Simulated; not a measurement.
# Angle-resolved view of the (111) face of rock-salt YSe (12-atom slab), part 2 of 4

Wanted: the bands by layer, the work function or ionisation potential, and valence spectra of the (111) face of rock-salt YSe (12-atom slab).

DFT, LDA, plane-wave PAW, default files, scalar-relativistic.

So far: Starting point; Bands by layer.

## (2) Bands by layer (continued)

The DOS has structure finer than the step of the table below, so its rows give means over 1 eV, whole bins alone (the curve runs from -25.7 to 1.12 eV). Peaks (eV: height): total -23.6: 78.0, -14.5: 15.5, -4.7: 21.3; Se 4p -4.7: 15.5, -2.3: 6.96; Y 4d -4.9: 5.25, -1.1: 4.05, 0.2: 7.65, 0.5: 7.17; Y 5s -14.7: 1.01, -6.5: 0.879, -5.9: 1.14, -1.0: 0.821; Se 4s -14.5: 12.3, -12.5: 4.87.

* holds the states left over by the projection beside any projected weight of its own. The DOS by E, zero at the Fermi level; means over each step; values in states/eV/cell:

```
E (eV)   total    Se 4p    Y 4d    Y 5s    Se 4s    Y 5p*  Y 4p
   -25       0        0       0       0        0        0     0
   -24    22.1    0.276  0.0844  0.0648    0.127        0  21.5
   -23    13.9    0.165  0.0313  0.0187   0.0425        0  13.7
   -22       0        0       0       0        0        0     0
   -21       0        0       0       0        0        0     0
   -20       0        0       0       0        0        0     0
   -19       0        0       0       0        0        0     0
   -18       0        0       0       0        0        0     0
   -17       0        0       0       0        0        0     0
   -16  8.3e-4        0       0  3.0e-4   5.3e-4   4.3e-6     0
   -15    4.17  0.00823   0.431   0.501     3.13   0.0945     0
   -14    5.83  0.00855   0.651   0.263     4.76    0.148     0
   -13   0.954  0.00376  0.0660  0.0792    0.789   0.0154     0
   -12    1.05  0.00342   0.107  0.0353    0.881   0.0183     0
   -11       0        0       0       0        0        0     0
   -10       0        0       0       0        0        0     0
    -9       0        0       0       0        0        0     0
    -8       0        0       0       0        0        0     0
    -7   0.872    0.533   0.196   0.131  0.00601  0.00639     0
    -6    6.80     4.60    1.19   0.822   0.0690    0.112     0
    -5    14.1     10.3    3.20   0.319   0.0674    0.280     0
    -4    8.18     6.31    1.62  0.0712   0.0302    0.141     0
    -3    2.91     2.19   0.591  0.0599   0.0141   0.0538     0
    -2    3.61     2.45    1.01  0.0473   0.0420   0.0664     0
    -1    3.21    0.314    2.37   0.361   0.0283    0.138     0
     0    6.15    0.490    4.82   0.415   0.0499    0.379     0
```

Simulated valence spectra by photon energy, shown to 13 eV, since a deeper line would dwarf them at some energies; the 100 % can be that line's tail at the edge; this run's widths, added to any smearing of the DOS itself: Gaussian 0.6 eV, Lorentzian 0.1 eV plus 0.03 an eV of depth. The intensity by binding energy, zero at the Fermi level; values in % of the maximum within 13 eV:

```
binding energy (eV)  21.2 eV  40.8 eV  1486.7 eV  8047.8 eV
                 -1    0.720     1.09      0.802      0.952
                  0     13.1     15.4       8.81       6.81
                  1     19.1     20.8       13.3       11.7
                  2     42.1     61.7       30.7       25.6
                  3     38.7     57.0       29.1       25.0
                  4     60.5     57.9       58.2       57.0
                  5     85.0     67.9       86.2       87.8
                  6     38.6     30.3       42.3       50.0
                  7     7.18     6.17       8.28       10.3
                  8     1.26     1.86       2.13       3.35
                  9    0.628     1.54       1.73       3.34
                 10    0.391     1.69       1.97       4.51
                 11    0.269     2.56       3.24       8.51
                 12        -     13.5       17.5       50.5
```

Maxima picked by a test of local sharpness, so broad peaks and shoulders can be missing; peaks within 0.45 eV of a curve's cut are left out. Valence peaks, by row:

| photon energy (eV) | binding energy (eV) | height (% of the maximum within 13 eV) | main shell | its share (%) |
| --- | --- | --- | --- | --- |
| 21.2 | 4.65 | 100 | Se 4p | 72.6 |
| 21.2 | 2.35 | 66.64 | Se 4p | 79.09 |
| 21.2 | 0.5 | 23.84 | Y 4d | 84.41 |
| 40.8 | 23.35 | 641.6 | Y 4p | 99.6 |
| 40.8 | 14.35 | 24.17 | Se 4s | 52.63 |
| 40.8 | 12.5 | 25.82 | Se 4s | 66.95 |
| 40.8 | 4.6 | 83.13 | Y 4d | 49.5 |
| 40.8 | 3.35 | 60.1 | Se 4p | 56.77 |
| 40.8 | 2.35 | 100 | Se 4p | 63.86 |
| 40.8 | 0.45 | 27.79 | Y 4d | 88.05 |
| 1487 | 23.5 | 476.8 | Y 4p | 99.17 |
| 1487 | 14.4 | 81.06 | Se 4s | 93 |
| 1487 | 12.5 | 34.19 | Se 4s | 92.97 |
| 1487 | 4.7 | 100 | Se 4p | 84.67 |
| 1487 | 2.35 | 48.96 | Se 4p | 85.74 |
| 1487 | 0.5 | 15.78 | Y 4d | 66.16 |
| 8048 | 23.55 | 675.1 | Y 4p | 98.76 |
| 8048 | 14.4 | 295.3 | Se 4s | 97.42 |
| 8048 | 12.5 | 99.9 | Se 4s | 97.01 |
| 8048 | 4.7 | 100 | Se 4p | 89.49 |
| 8048 | 2.35 | 41.78 | Se 4p | 84.46 |
| 8048 | 0.65 | 12.62 | Y 5s | 31.81 |

The planar mean, electrostatic potential oscillates, so the rows of the table below give means over windows of 2 Å about each position, cut where the curve ends. Its maxima inside the range that stand out by 2 % of the span (Å: eV): 8.6: -4.08, 11.9: -4.33, 15.2: -4.43, 18.4: -4.51, 22.4: -3.67, 30.3: 5.28. Its minima: 7.0: -10.7, 10.3: -11.0, 13.5: -11.1, 16.8: -11.0, 19.9: -11.1, 23.5: -10.5.

From the Fermi level. Table of planar mean, electrostatic potential by z; means over each step:

```
z (Å)  planar mean, electrostatic potential (eV)
    0                                       4.22
    2                                       3.80
    4                                       3.57
    6                                      -2.51
    8                                      -6.03
   10                                      -7.86
   12                                      -5.02
   14                                      -8.02
   16                                      -6.99
   18                                      -5.97
   20                                      -8.09
   22                                      -4.46
   24                                      -7.06
   26                                       2.90
   28                                       5.27
   30                                       5.23
```

The intensity has structure finer than the step of the table below, so its rows give means over 2 eV, whole bins alone (the curve runs from -25.7 to 1.43 eV). Peaks (eV: height): Se K-beta valence -4.7: 100.0; Se K-beta valence, E along x -4.7: 100.0; Se K-beta valence, E along y -4.7: 100.0; Se K-beta valence, E along z -4.8: 99.9; Se L3-N1 -14.4: 99.8.

Shapes are the site's partial DOS without matrix elements, which overweights lines from ligand s bands. Intensity against emission energy less the core level's binding energy, zero at the Fermi level; means over each step; values in % of the unpolarised maximum:

```csv
emission energy less the core level's binding energy (eV),Se K-beta valence,"Se K-beta valence, E along x","Se K-beta valence, E along y","Se K-beta valence, E along z",Se L3-N1,Y L-beta2
-24,2.19,2.21,2.21,2.14,2.11,1.98
-22,1.76,1.78,1.78,1.72,1.74,1.53
-20,1.26,1.27,1.27,1.25,2.26,1.42
-18,1.39,1.39,1.39,1.38,5.33,2.41
-16,1.83,1.84,1.84,1.83,28.9,7.95
-14,2.67,2.67,2.67,2.67,74.3,16.4
-12,4.24,4.25,4.25,4.23,25.6,7.91
-10,8.16,8.19,8.19,8.10,5.19,6.28
-8,22.3,22.4,22.4,22.0,2.25,15.0
-6,70.1,70.3,70.3,69.6,2.39,60.4
-4,86.2,86.7,86.7,85.0,1.81,80.9
-2,41.7,41.0,41.0,43.1,1.38,64.8
0,14.9,14.3,14.3,15.8,0.839,63.0
```

Sums over each group's atoms; left-over states aren't shared out by site. Site centres, by row:

```
       group  element  shell  occupied states  centre of occupied part (eV)  centre up to the window's top (eV)
     layer 1       Se     4s            1.746                         -12.3                              -12.28
     layer 1       Se     4p            4.529                        -2.992                              -2.882
     layer 2        Y     5s           0.4745                        -8.349                              -7.753
     layer 2        Y     4p            5.857                        -23.19                              -23.19
     layer 2        Y     4d            2.019                        -4.755                              -3.227
     layer 3       Se     4s            1.677                        -14.04                              -13.86
     layer 3       Se     4p            4.629                        -4.783                               -4.66
      middle        Y     5s           0.4149                        -9.856                              -8.464
      middle        Y     4p            5.842                        -23.52                              -23.52
      middle        Y     4d            2.375                        -4.558                              -2.858
      middle       Se     4s            1.636                        -14.52                              -14.31
      middle       Se     4p            4.542                        -5.278                              -5.126
other layers        Y     5s            2.123                        -7.036                               -5.98
other layers        Y     4p            23.48                        -23.62                              -23.62
other layers        Y     4d            8.974                        -4.156                              -2.322
other layers       Se     4s            4.941                        -14.39                              -14.17
other layers       Se     4p            13.61                        -5.202                              -5.036
```

Window up to 1.1 eV. Shell moments, by row:

| element | shell | occupied states an atom | centre of occupied part (eV) | rms width of occupied part (eV) | centre up to the window's top (eV) | rms width up to the window's top (eV) |
| --- | --- | --- | --- | --- | --- | --- |
| Se | 4s | 1.667 | -13.99 | 2.24 | -13.81 | 2.75 |
| Se | 4p | 4.551 | -4.777 | 2.708 | -4.629 | 2.812 |
| Y | 5s | 0.5021 | -7.631 | 5.734 | -6.584 | 6.021 |
| Y | 4p | 5.863 | -23.53 | 0.2073 | -23.53 | 0.2073 |
| Y | 5p* | 0.2001 | -5.875 | 4.902 | -3.679 | 5.035 |
| Y | 4d | 2.228 | -4.318 | 4.194 | -2.532 | 4.109 |

Recipe: projected DOS times atomic cross section and asymmetry factor (linear light, 0° from the polarisation), occupied states only, Fermi edge at 300 K, a Lorentzian width of 0.1 eV growing by 0.03 eV per eV of binding energy, and a resolution of 0.6 eV. Each atom is damped by exp[−depth/(λ cos θ)], θ = 0° from the normal, λ from the universal curve. Curves are cut 10 eV under the photon energy, above any shell that the free atom's threshold puts out of reach, or at the lower edge of the window: 11.2 eV at 21.2 eV, 25.7 eV at 40.8 eV, 25.7 eV at 1486.7 eV and 25.7 eV at 8047.8 eV. A star in tables and legends marks shells that hold the states left over by the projection (0.5 % of the filled ones), a stand-in for orbitals that the files don't project on. Matrix elements of the solid and inelastic losses aren't modelled, nor non-dipole terms, which matter above 3 keV.

Share of each shell in the spectrum's area (%), by photon energy:

```csv
shell,21.2 eV,40.8 eV,1486.7 eV,8047.8 eV
Se 4s,0.0,2.7,12.1,27.8
Se 4p,68.9,11.2,18.3,11.7
Y 5s,0.1,0.2,0.6,1.6
Y 4p,0.0,73.9,65.0,58.3
Y 4d,30.9,12.0,4.0,0.6
```

Cross sections used, in Mb an electron:

| shell | 21.2 eV | 40.8 eV | 1486.7 eV | 8047.8 eV |
| --- | --- | --- | --- | --- |
| Se 4s | - | 0.075 | 0.0011 | 3.3e-5 |
| Se 4p | 2.0 | 0.14 | 6.9e-4 | 7.5e-6 |
| Y 5s | 0.034 | 0.035 | 2.0e-4 | 6.6e-6 |
| Y 4p | - | 0.84 | 0.0021 | 2.9e-5 |
| Y 4d | 4.2 | 0.46 | 4.0e-4 | 1.0e-6 |

Regions along c: top from 22.5 to 28.8 Å, middle from 13.6 to 18.2 Å, bottom from 3.0 to 9.5 Å.

States with weight above 0.08 nearest the zero at K of the zone, within the window kept, -6.9 to 1.4 eV (levels that the program groups as degenerate share a row):

| E (eV) | weight, total | weight, top | weight, middle | weight, bottom |
| --- | --- | --- | --- | --- |
| -2.79 | 1.00 | 0.94 | 0.00 | 0.00 |
| -2.29 | 1.00 | 0.95 | 0.00 | 0.00 |
| -0.03 | 1.00 | 0.00 | 0.01 | 0.93 |
| 0.17 | 1.00 | 0.00 | 0.07 | 0.68 |
| 0.39 | 1.00 | 0.03 | 0.52 | 0.06 |
| 0.43 | 1.00 | 0.01 | 0.43 | 0.05 |
| 0.53 | 1.00 | 0.02 | 0.47 | 0.18 |
| 0.88 | 1.00 | 0.10 | 0.16 | 0.16 |
| 1.07 | 1.00 | 0.04 | 0.11 | 0.14 |
| 1.18 | 1.00 | 0.07 | 0.15 | 0.13 |

States with weight above 0.08 nearest the zero at Γ of the zone, within the window kept, -6.9 to 1.4 eV (levels that the program groups as degenerate share a row):

```
E (eV)  weight, total  weight, top  weight, middle  weight, bottom
 -1.00           1.00         0.00            0.03            0.81
 -0.23           2.00         0.02            1.00            0.08
 -0.13           1.00         0.00            0.40            0.16
  0.01           1.00         0.01            0.29            0.26
  0.21           2.00         0.05            0.29            0.35
  0.23           1.00         0.04            0.22            0.27
  0.61           1.00         0.08            0.15            0.19
  0.71           2.00         0.09            0.55            0.48
  0.81           2.00         0.12            0.47            0.46
  1.12           1.00         0.11            0.19            0.20
```

States with weight above 0.08 nearest the zero at M of the zone, within the window kept, -6.9 to 1.4 eV (levels that the program groups as degenerate share a row):

```
E (eV)  weight, total  weight, top  weight, middle  weight, bottom
 -3.38           1.00         0.70            0.06            0.00
 -2.53           1.00         0.84            0.04            0.00
 -2.26           1.00         0.95            0.00            0.00
 -1.98           1.00         0.08            0.35            0.13
 -1.29           1.00         0.06            0.20            0.28
 -0.44           1.00         0.09            0.21            0.27
  0.28           1.00         0.01            0.01            0.95
  0.43           1.00         0.23            0.19            0.23
  1.07           1.00         0.23            0.17            0.25
  1.35           1.00         0.03            0.06            0.79
```

The largest force component on a free atom is 0.011 eV/Å, so the atoms are at rest for these settings too. At the Fermi level the DOS is 5.17 states/eV a cell, and on the broadened curves Y 4d holds 78 % of the total there.

Run time: 34 s on 8 threads of Arm Neoverse V2, shared host (SCF, states at listed k-points and DOS, LDA, YSe, 12 atoms, k-mesh 6×6×1, cutoff 420 eV).

(Part 2 of 4 ends here.)

[Logs are printed without paths, hosts, clocks, repeated set-up lines and the standing remarks that a program may print on its own settings, such as how far it seeks lower states.]

[Hosts, paths, dates, database ids (printed as entryN), source tags and the programs' standing remarks are cut or masked in the printed files.]

[Maps of the electrostatic potential energy from the program leave out the sawtooth potential of an applied field or a dipole correction, so their vacuum need not be flat; work functions include it.]
